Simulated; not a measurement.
# Cost against accuracy in the optics of NaScSe2, part 2 of 2

How far do the settings move the optical read-outs of NaScSe2?

DFT, PBE, plane-wave PAW, default files, scalar-relativistic, independent-particle optical response without local fields.

So far, electronic dielectric constant ε∞, mean over x, y and z (by symmetry where fewer were run): step 2 (spectrum, PBE, no local fields) 8.02; step 5 (static response with local fields, r2SCAN) 6.28.

### Step 6. Spin-orbit coupling

Spin-orbit coupling splits p, d and f bands, most on heavy atoms, and doubles the states to solve for.

This step: DFT, PBE, plane-wave PAW, default files, with spin-orbit coupling, independent-particle optical response without local fields.

Input file input.yaml:

```yaml
crystal:
  lattice:
    - [1.9595499654, 1.1313467, 6.90267]
    - [-1.9595499654, 1.1313467, 6.90267]
    - [0.0, -2.2626934, 6.90267]
  atoms:
    - { symbol: Se, position: [0.76042, 0.76042, 0.76042] }
    - { symbol: Se, position: [0.23958, 0.23958, 0.23958] }
    - { symbol: Sc, position: [0.5, 0.5, 0.5] }
    - { symbol: Na, position: [0.0, 0.0, 0.0] }
kpoints:
  mp_grid: { grid: [7, 7, 7] }
scf:
  occupations: { method: fixed }
hamiltonian:
  xc: pbe
  pseudopotentials: { kind: paw_fr }
magnetization:
  noncollinear: true
  spin_orbit: true
output:
  optics:
    e_range: [0, 20]
    de: 0.05
    sigma: 0.1
    nscf_kmesh: { grid: [8, 8, 8] }
    bands: { spectra_wanted_up_to: 20 }
```

On the command line:

```
$ dft run input.yaml --threads 4 --pin off --max-ram 8192MiB --backend cpu --events-out ev --progress --plain --runs-dir out
```

Numbers of over 12 decimals in the logs are rounded to 6 here.

What it wrote:

```text
basis.fft_grid_basis auto: the FFT boxes are laid along the combinations [[1, 0, -1], [0, 1, -1], [0, 0, 1]] of the cell's own vectors, 3.919, 3.919 and 7.264 Å long. The dense box has 27×27×50 points. Along the cell's own vectors, as sized, it would have 50×50×50, 3.43 times as many. Of the 12 symmetry operations that the crystal satisfies within crystal.symmetry.tolerance (time reversal apart; of a slab, those that [...]
Engine: dft, x86_64-unknown-linux-gnu
Pseudopotentials: kind: paw_fr
Pseudopotential: Se, paw_fr, valence charge 16, recommended cutoff 420 eV (normal), Se.paw#standard-fr
Pseudopotential: Sc, paw_fr, valence charge 11, recommended cutoff 420 eV (normal), Sc.paw#standard-fr
Pseudopotential: Na, paw_fr, valence charge 9, recommended cutoff 420 eV (normal), Na.paw#standard-fr
Functional definition: PBE
  parameter kappa = 0.804
  parameter beta = 0.066725
  exchange = pbe_x(kappa = kappa, mu = beta*pi^2/3)
  correlation = pbe_c(beta = beta)
non-collinear run that drives no moment, with spin-orbit: no starting moment large enough to seed its density (crystal.atoms[].spin), no starting occupations that ask for one, no magnetisation constraint and no magnetic field, so the semilocal B_xc is pinned to zero
Crystal: 4 atoms, lattice volume = 91.816 Å³
Basis set: ecut = 420 eV, 1799 PW (Γ), FFT grids on a1−a3, a2−a3, a3
Bands: 64, of which v1, the nominal top of the filled ones, is band 52 counted from 1 (51 counted from 0)
Symmetry: 12 space group operations + 12 with time reversal
Magnetic group: BNS 166.98 (UNI 1328), of the structure as read, at distance tolerance 4.5e-5 Å
k-points: 44 of 343
Projection manifold: j_resolved (fully-relativistic pseudo-atomic orbitals)
Non-local potential: Se, projectors of the file, l = 0: 2, l = 1: 4, l = 2: 6, l = 3: 2
Non-local potential: Sc, projectors of the file, l = 0: 3, l = 1: 4, l = 2: 6, l = 3: 2
Non-local potential: Na, projectors of the file, l = 0: 3, l = 1: 4, l = 2: 2
PAW form: soft (Blöchl's): semilocal exchange-correlation on the pseudo side does not see the compensation charge
PAW one-centre angular grid: Se, 590 points (default); XC on 96 Gauss nodes
PAW one-centre angular grid: Sc, 590 points (default); XC on 183 of its mesh's 2593 points in the sphere
PAW one-centre angular grid: Na, 110 points (default); XC on 185 of its mesh's 2595 points in the sphere
Initial density: superposition of atomic densities (chi_scale 0.1, normalization cell, long waves kept (reshape's long-wave potential 0.07 eV rms))
Initial wavefunctions: pseudopotential atomic-orbital guess
Functional: x = pbe(κ = 0.804, μ = 0.219515), c = pbe(β = 0.066725)
SCF iter   1: F=—  HF=-14568.238821 eV  |F-HF|=—  |Δ(HF+E_count)|=         —  Δρ=6.01e-2  dr2=3.98e0  dr2_m=0.00e0 (ungated)  ethr=3.10e-3  |M|=0.00e0 ∫|m|=0.00e0 μB  |m|>n=0.0e0 m-floor=0.0e0 τ_xc=0.0e0  β_m=0.30  ⟨swp⟩=4.4  Hψ=5098  notcnv=0  defer=270
preconditioner: auto → Resta (q_TF=auto, 2.482 Å⁻¹)  ε∞=5.8  [insulator: Δε(μ)=0.140 eV  Ē_g=7.048 eV  n_scr=28 (ndim 8)  ℏωp=15.5 eV  f_vac=0.000  ε∞_Penn≈5.8]
spin=Noncollinear: Resta preconditioning applied to the charge; magnetization (m_x, m_y, m_z) channels mix plain (no charge-response kernel on spin).
SCF iter   2: F=—  HF=-14567.466521 eV  |F-HF|=—  |Δ(HF+E_count)|=   7.72e-1  Δρ=3.25e-2  dr2=8.60e-1  dr2_m=0.00e0 (ungated)  ethr=3.10e-3  |M|=0.00e0 ∫|m|=0.00e0 μB  |m|>n=0.0e0 m-floor=0.0e0 τ_xc=0.0e0  β_m=0.40  ⟨swp⟩=3.0  Hψ=2663  notcnv=0  defer=258
SCF iter   3: F=—  HF=-14567.215869 eV  |F-HF|=—  |Δ(HF+E_count)|=   2.51e-1  Δρ=1.57e-2  dr2=2.25e-1  dr2_m=0.00e0 (ungated)  ethr=1.65e-3  |M|=0.00e0 ∫|m|=0.00e0 μB  |m|>n=0.0e0 m-floor=0.0e0 τ_xc=0.0e0  β_m=0.61  ⟨swp⟩=2.0  Hψ=1881  notcnv=0  defer=302
SCF iter   4: F=—  HF=-14567.142393 eV  |F-HF|=—  |Δ(HF+E_count)|=   7.35e-2  Δρ=3.82e-3  dr2=1.89e-2  dr2_m=0.00e0 (ungated)  ethr=4.32e-4  |M|=0.00e0 ∫|m|=0.00e0 μB  |m|>n=0.0e0 m-floor=0.0e0 τ_xc=0.0e0  β_m=0.71  ⟨swp⟩=2.0  Hψ=1887  notcnv=0  defer=298
SCF iter   5: F=—  HF=-14567.141147 eV  |F-HF|=—  |Δ(HF+E_count)|=   1.25e-3  Δρ=1.23e-3  dr2=1.79e-3  dr2_m=0.00e0 (ungated)  ethr=3.64e-5  |M|=0.00e0 ∫|m|=0.00e0 μB  |m|>n=0.0e0 m-floor=0.0e0 τ_xc=0.0e0  β_m=0.85  ⟨swp⟩=2.5  Hψ=1665  notcnv=0  defer=352
SCF iter   6: F=—  HF=-14567.141789 eV  |F-HF|=—  |Δ(HF+E_count)|=   6.42e-4  Δρ=3.66e-4  dr2=2.53e-4  dr2_m=0.00e0 (ungated)  ethr=3.44e-6  |M|=0.00e0 ∫|m|=0.00e0 μB  |m|>n=0.0e0 m-floor=0.0e0 τ_xc=0.0e0  β_m=0.93  ⟨swp⟩=2.1  Hψ=1739  notcnv=0  defer=352
SCF iter   7: F=—  HF=-14567.141811 eV  |F-HF|=—  |Δ(HF+E_count)|=   2.14e-5  Δρ=5.86e-5  dr2=5.85e-6  dr2_m=0.00e0 (ungated)  ethr=4.87e-7  |M|=0.00e0 ∫|m|=0.00e0 μB  |m|>n=0.0e0 m-floor=0.0e0 τ_xc=0.0e0  β_m=0.96  ⟨swp⟩=2.0  Hψ=1636  notcnv=0  defer=352
SCF iter   8: F=—  HF=-14567.141815 eV  |F-HF|=—  |Δ(HF+E_count)|=   4.42e-6  Δρ=2.57e-5  dr2=8.07e-7  dr2_m=0.00e0 (ungated)  ethr=1.13e-8  |M|=0.00e0 ∫|m|=0.00e0 μB  |m|>n=0.0e0 m-floor=0.0e0 τ_xc=0.0e0  β_m=0.88  ⟨swp⟩=2.0  Hψ=2340  notcnv=0  defer=248
SCF iter   9: F=—  HF=-14567.141862 eV  |F-HF|=—  |Δ(HF+E_count)|=   4.73e-5  Δρ=7.26e-6  dr2=8.70e-8  dr2_m=0.00e0 (ungated)  ethr=1.55e-9  |M|=0.00e0 ∫|m|=0.00e0 μB  |m|>n=0.0e0 m-floor=0.0e0 τ_xc=0.0e0  β_m=0.88  ⟨swp⟩=2.0  Hψ=2461  notcnv=0  defer=248
SCF iter  10: F=—  HF=-14567.141862 eV  |F-HF|=—  |Δ(HF+E_count)|=   3.63e-8  Δρ=2.81e-6  dr2=1.16e-8  dr2_m=0.00e0 (ungated)  ethr=1.67e-10  |M|=0.00e0 ∫|m|=0.00e0 μB  |m|>n=0.0e0 m-floor=0.0e0 τ_xc=0.0e0  β_m=0.94  ⟨swp⟩=2.0  Hψ=2340  notcnv=0  defer=248
SCF iter  11: F=—  HF=-14567.141862 eV  |F-HF|=—  |Δ(HF+E_count)|=   7.88e-9  Δρ=8.22e-7  dr2=8.02e-10  dr2_m=0.00e0 (ungated)  ethr=2.23e-11  |M|=0.00e0 ∫|m|=0.00e0 μB  |m|>n=0.0e0 m-floor=0.0e0 τ_xc=0.0e0  β_m=0.97  ⟨swp⟩=2.0  Hψ=1680  notcnv=0  defer=248
SCF iter  12: F=—  HF=-14567.141862 eV  |F-HF|=—  |Δ(HF+E_count)|=  5.55e-10  Δρ=3.34e-7  dr2=5.54e-11  dr2_m=0.00e0 (ungated)  ethr=1.54e-12  |M|=0.00e0 ∫|m|=0.00e0 μB  |m|>n=0.0e0 m-floor=0.0e0 τ_xc=0.0e0  β_m=0.92  ⟨swp⟩=2.0  Hψ=2428  notcnv=0  defer=248
SCF iter  13: F=-14567.141862 eV  HF=-14567.141862 eV  |F-HF|=9.09e-12  |Δ(HF+E_count)|=  2.36e-11  Δρ=5.91e-8  dr2=3.07e-12  dr2_m=0.00e0 (ungated)  ethr=1.00e-12  |M|=0.00e0 ∫|m|=0.00e0 μB  |m|>n=0.0e0 m-floor=0.0e0 τ_xc=0.0e0  ⟨swp⟩=10.2  Hψ=5891  notcnv=0
SCF 1 converged in 13 iterations: F = -14567.141862 eV  dr2 = 3.07e-12
[...]
NSCF: frozen V_eff on 65 k-points
```

It took 14 min on 4 threads of Intel Xeon Platinum 8488C (Sapphire Rapids), shared host; peak memory 4.9 GiB.

The run was cut off at the time limit after its SCF cycle had converged; no result of it is taken.

### Step 7. Hybrid HSE06

With a share of exact exchange the empty bands move up; the electron-hole attraction is still left out at this level.

This step: DFT, HSE06, plane-wave PAW, default files, scalar-relativistic, independent-particle optical response without local fields.

Input file input.yaml:

```yaml
crystal:
  lattice:
    - [1.9595499654, 1.1313467, 6.90267]
    - [-1.9595499654, 1.1313467, 6.90267]
    - [0.0, -2.2626934, 6.90267]
  atoms:
    - { symbol: Se, position: [0.76042, 0.76042, 0.76042] }
    - { symbol: Se, position: [0.23958, 0.23958, 0.23958] }
    - { symbol: Sc, position: [0.5, 0.5, 0.5] }
    - { symbol: Na, position: [0.0, 0.0, 0.0] }
kpoints:
  mp_grid: { grid: [4, 4, 4] }
scf:
  occupations: { method: fixed }
  n_extra_bands: 16
hamiltonian:
  xc: hse06
  pseudopotentials: { kind: paw }
output:
  optics:
    e_range: [0, 12]
    de: 0.05
    sigma: 0.2
    nscf_kmesh: { grid: [6, 6, 6] }
    bands: scf
```

What it wrote:

```text
basis.fft_grid_basis auto: the FFT boxes are laid along the combinations [[1, 0, -1], [0, 1, -1], [0, 0, 1]] of the cell's own vectors, 3.919, 3.919 and 7.264 Å long. The dense box has 27×27×50 points. Along the cell's own vectors, as sized, it would have 50×50×50, 3.43 times as many. Of the 12 symmetry operations that the crystal satisfies within crystal.symmetry.tolerance (time reversal apart; of a slab, those that [...]
scf.n_extra_bands = 16 over 26 filled bands (N_el = 52.0): the run solves 42 bands
Engine: dft, x86_64-unknown-linux-gnu
Pseudopotentials: kind: paw
Pseudopotential: Se, paw, valence charge 16, recommended cutoff 420 eV (normal), Se.paw
Pseudopotential: Sc, paw, valence charge 11, recommended cutoff 420 eV (normal), Sc.paw
Pseudopotential: Na, paw, valence charge 9, recommended cutoff 420 eV (normal), Na.paw
Functional definition: HSE06
  parameter a = 0.25
  parameter omega = 0.11/bohr
  exchange = pbe_x - a*pbe_x_sr(omega) + a*exact_x_sr(omega)
  correlation = pbe_c
davidson cushion auto → on  (no smearing: the cushion is to keep the highest requested band from converging to the state above it; pin scf.eigensolver.cushion to override)
Crystal: 4 atoms, lattice volume = 91.816 Å³
Basis set: ecut = 420 eV, 1799 PW (Γ), FFT grids on a1−a3, a2−a3, a3
Bands: 42, of which v1, the nominal top of the filled ones, is band 26 counted from 1 (25 counted from 0)
Symmetry: 12 space group operations
Space group: R-3m (ITA 166), of the structure as read, at distance tolerance 4.5e-5 Å
k-points: 13 of 64
Non-local potential: Se, projectors of the file, l = 0: 2, l = 1: 2, l = 2: 3, l = 3: 1
Non-local potential: Sc, projectors of the file, l = 0: 3, l = 1: 2, l = 2: 3, l = 3: 1
Non-local potential: Na, projectors of the file, l = 0: 3, l = 1: 2, l = 2: 1
PAW form: soft (Blöchl's): semilocal exchange-correlation on the pseudo side does not see the compensation charge
PAW frozen core: Se, regenerated for the run's functional, and the local potential with it (the file was generated under x = pbe(κ = 0.804, μ = 0.219515), c = pbe(β = 0.066725))
PAW frozen core: Sc, regenerated for the run's functional, and the local potential with it (the file was generated under x = pbe(κ = 0.804, μ = 0.219515), c = pbe(β = 0.066725))
PAW frozen core: Na, regenerated for the run's functional, and the local potential with it (the file was generated under x = pbe(κ = 0.804, μ = 0.219515), c = pbe(β = 0.066725))
PAW one-centre angular grid: Se, 590 points (default); XC on 64 Gauss nodes
PAW one-centre angular grid: Sc, 590 points (default); XC on 64 Gauss nodes
PAW one-centre angular grid: Na, 110 points (default); XC on 96 Gauss nodes
Initial density: superposition of atomic densities (neutral atoms: chi_scale 0, normalization atom), corrected by the library's trained network
Initial wavefunctions: pseudopotential atomic-orbital guess
[...]
SCF iter   4: F=—  HF=-14570.609212 eV  |F-HF|=—  |Δ(HF+E_count)|=   1.36e-2  Δρ=1.35e-3  dr2=2.09e-3  ethr=1.35e-7  ⟨swp⟩=4.1  Hψ=2210  notcnv=0
SCF iter   5: F=—  HF=-14570.608627 eV  |F-HF|=—  |Δ(HF+E_count)|=   5.85e-4  Δρ=5.55e-4  dr2=1.67e-4  ethr=1.35e-7  ⟨swp⟩=4.0  Hψ=1937  notcnv=0
[...]
SCF 2 stopped early in 7 iterations: F = -14570.608784 eV  dr2 = 5.33e-6
hybrid outer 1: dexx = +1.578e-2 eV, tail = 1.05e-4 eV
Exchange kernel: α = 0.2500, screened, ω = 0.2079 Å⁻¹, Wigner–Seitz truncation, v(0) = 1034.1581 eV·Å³, q-mesh 4×4×4, nearest image of the exchange supercell L = 15.68 Å, pair-density grid 24×24×48, without the augmentation charges, whose exchange is taken in its separable form by FFT convolution over the k-point mesh (the finest that the files' search goes to), smooth part of the exact exchange by density-matrix convolution
Frozen-core exchange: fock
SCF iter   1: F=—  HF=-14570.608893 eV  |F-HF|=—  |Δ(HF+E_count)|=         —  Δρ=6.30e-5  dr2=1.85e-6  ethr=1.01e-6  ⟨swp⟩=2.4  Hψ=1214  notcnv=0
preconditioner: auto → none  [insulator: Δε(μ)=2.202 eV  Ē_g=13.353 eV  n_scr=28 (ndim 8)  ℏωp=15.5 eV  f_vac=0.057]
SCF iter   2: F=—  HF=-14570.608893 eV  |F-HF|=—  |Δ(HF+E_count)|=   1.88e-7  Δρ=2.35e-5  dr2=3.83e-7  ethr=3.29e-9  ⟨swp⟩=4.0  Hψ=1899  notcnv=0
iter 3 solved again at ethr=4.25e-11 eV; its pass at ethr=4.74e-10 eV (dr2=2.21e-8 eV) is discarded
SCF iter   3: F=—  HF=-14570.608893 eV  |F-HF|=—  |Δ(HF+E_count)|=   3.04e-8  Δρ=8.53e-6  dr2=1.15e-7  ethr=4.25e-11  ⟨swp⟩=2.0  Hψ=2529  notcnv=0
SCF iter   4: F=—  HF=-14570.608893 eV  |F-HF|=—  |Δ(HF+E_count)|=   6.28e-7  Δρ=6.63e-6  dr2=3.97e-8  ethr=4.25e-11  ⟨swp⟩=4.6  Hψ=1929  notcnv=0  defer=1
SCF iter   5: F=—  HF=-14570.608893 eV  |F-HF|=—  |Δ(HF+E_count)|=   1.33e-8  Δρ=6.93e-7  dr2=9.71e-10  ethr=4.25e-11  ⟨swp⟩=3.0  Hψ=1521  notcnv=0
SCF iter   6: F=-14570.608893 eV  HF=-14570.608893 eV  |F-HF|=5.44e-10  |Δ(HF+E_count)|=   5.08e-9  Δρ=7.26e-7  dr2=7.23e-10  ethr=1.52e-12 (applied; sched 1.00e-12)  ⟨swp⟩=4.9  Hψ=1758  notcnv=0
SCF 3 stopped early in 6 iterations: F = -14570.608893 eV  dr2 = 7.23e-10
hybrid outer 2: dexx = +7.734e-7 eV, tail = 2.98e-8 eV, Δε = 2.70e-3 eV (about 7.83e-5 eV left of the loop's levels)
Exchange kernel: α = 0.2500, screened, ω = 0.2079 Å⁻¹, Wigner–Seitz truncation, v(0) = 1034.1581 eV·Å³, q-mesh 4×4×4, nearest image of the exchange supercell L = 15.68 Å, pair-density grid 24×24×48, without the augmentation charges, whose exchange is taken in its separable form by FFT convolution over the k-point mesh (the finest that the files' search goes to), smooth part of the exact exchange by density-matrix convolution
Frozen-core exchange: fock
SCF iter   1: F=—  HF=-14570.608894 eV  |F-HF|=—  |Δ(HF+E_count)|=         —  Δρ=1.39e-6  dr2=9.41e-10  ethr=2.86e-10  ⟨swp⟩=4.0  Hψ=1295  notcnv=0
SCF iter   2: F=—  HF=-14570.608894 eV  |F-HF|=—  |Δ(HF+E_count)|=  3.22e-10  Δρ=4.07e-7  dr2=1.95e-10  ethr=1.62e-12  ⟨swp⟩=4.5  Hψ=1773  notcnv=0  defer=2
SCF iter   3: F=-14570.608894 eV  HF=-14570.608894 eV  |F-HF|=5.46e-12  |Δ(HF+E_count)|=  5.28e-11  Δρ=1.69e-7  dr2=9.99e-12  ethr=1.01e-12 (applied; sched 1.00e-12)  ⟨swp⟩=2.0  Hψ=1209  notcnv=0
SCF 4 converged in 3 iterations: F = -14570.608894 eV  dr2 = 9.99e-12
hybrid outer 3: dexx = +6.448e-10 eV, tail = 4.05e-11 eV, Δε = 4.96e-5 eV (about 2.74e-6 eV left of the loop's levels)
NSCF: frozen V_eff on 32 k-points
```

The job ended after 20 min (4 threads; peak memory 2 GiB).

The run was cut off at the time limit after its SCF cycle had converged; no result of it is taken.

### Step 8. Runs side by side

Missteps, static runs and runs along another axis are left out of this table.

Times are for 4 threads of Intel Xeon Platinum 8488C (Sapphire Rapids), shared host. The runs compared:

| no. | run | electronic dielectric constant ε∞, mean over x, y and z (by symmetry where fewer were run) | absorption onset, first axis (α over 10⁴ cm⁻¹, or the direct gap if that lies higher) (eV) | main peak of Im epsilon, first axis (eV) | time | memory (GiB) |
| --- | --- | --- | --- | --- | --- | --- |
| 1 | spectrum | 8.022 | 1.933 | 2.618 | 68 s | 1.8 |
| 2 | functional LDA | 8.491 | 1.817 | 2.508 | 69 s | 1.8 |
| 3 | functional r2SCAN | 6.809 | 2.305 | 3.025 | 84 s | 2.1 |

### Step 9. Results

| Quantity | Value |
| --- | --- |
| electronic dielectric constant ε∞, mean over x, y and z (by symmetry where fewer were run) (independent particles) | 8.02 |
| absorption onset, first axis (α over 10⁴ cm⁻¹, or the direct gap if that lies higher) | 1.93 eV |
| main peak of Im epsilon, first axis | 2.62 eV |
| centre of weight of the strongest loss peak in the window, first axis | 16.7 eV |
| photocurrent from vertical transitions in a film 500 nm thick on a perfect mirror (two passes), AM1.5G, no front reflection, all carriers collected | 16.1 mA/cm² |
| electronic dielectric constant ε∞, mean over x, y and z (by symmetry where fewer were run) (static response with local fields, r2SCAN) | 6.28 |

**Reading.** ε∞ moves most in “functional r2SCAN” (-15 %) and “functional LDA” (+6 %). Lines 0.1 eV wide carry a tail of absorption under the direct gap, past the threshold already at 1.87 eV. Across the runs of step 8 the electronic dielectric constant ε∞, mean over x, y and z (by symmetry where fewer were run) runs from 6.81 (functional r2SCAN) to 8.49 (functional LDA). In the base spectrum excitons and phonon-assisted transitions are missing, and so are local fields; PBE gaps are as a rule too small, which pulls the onset down and ε∞ up. In the base run ε includes the program's bounded estimate of what the bands above those summed add. Besides steps told in other documents, this task had 2 steps that ran out of time; those not told in a step above aren't shown.

[Logs are printed without paths, hosts, clocks, repeated set-up lines and the standing remarks that a program may print on its own settings, such as how far it seeks lower states.]

[Hosts, paths, dates, database ids (printed as entryN), source tags and the programs' standing remarks are cut or masked in the printed files.]
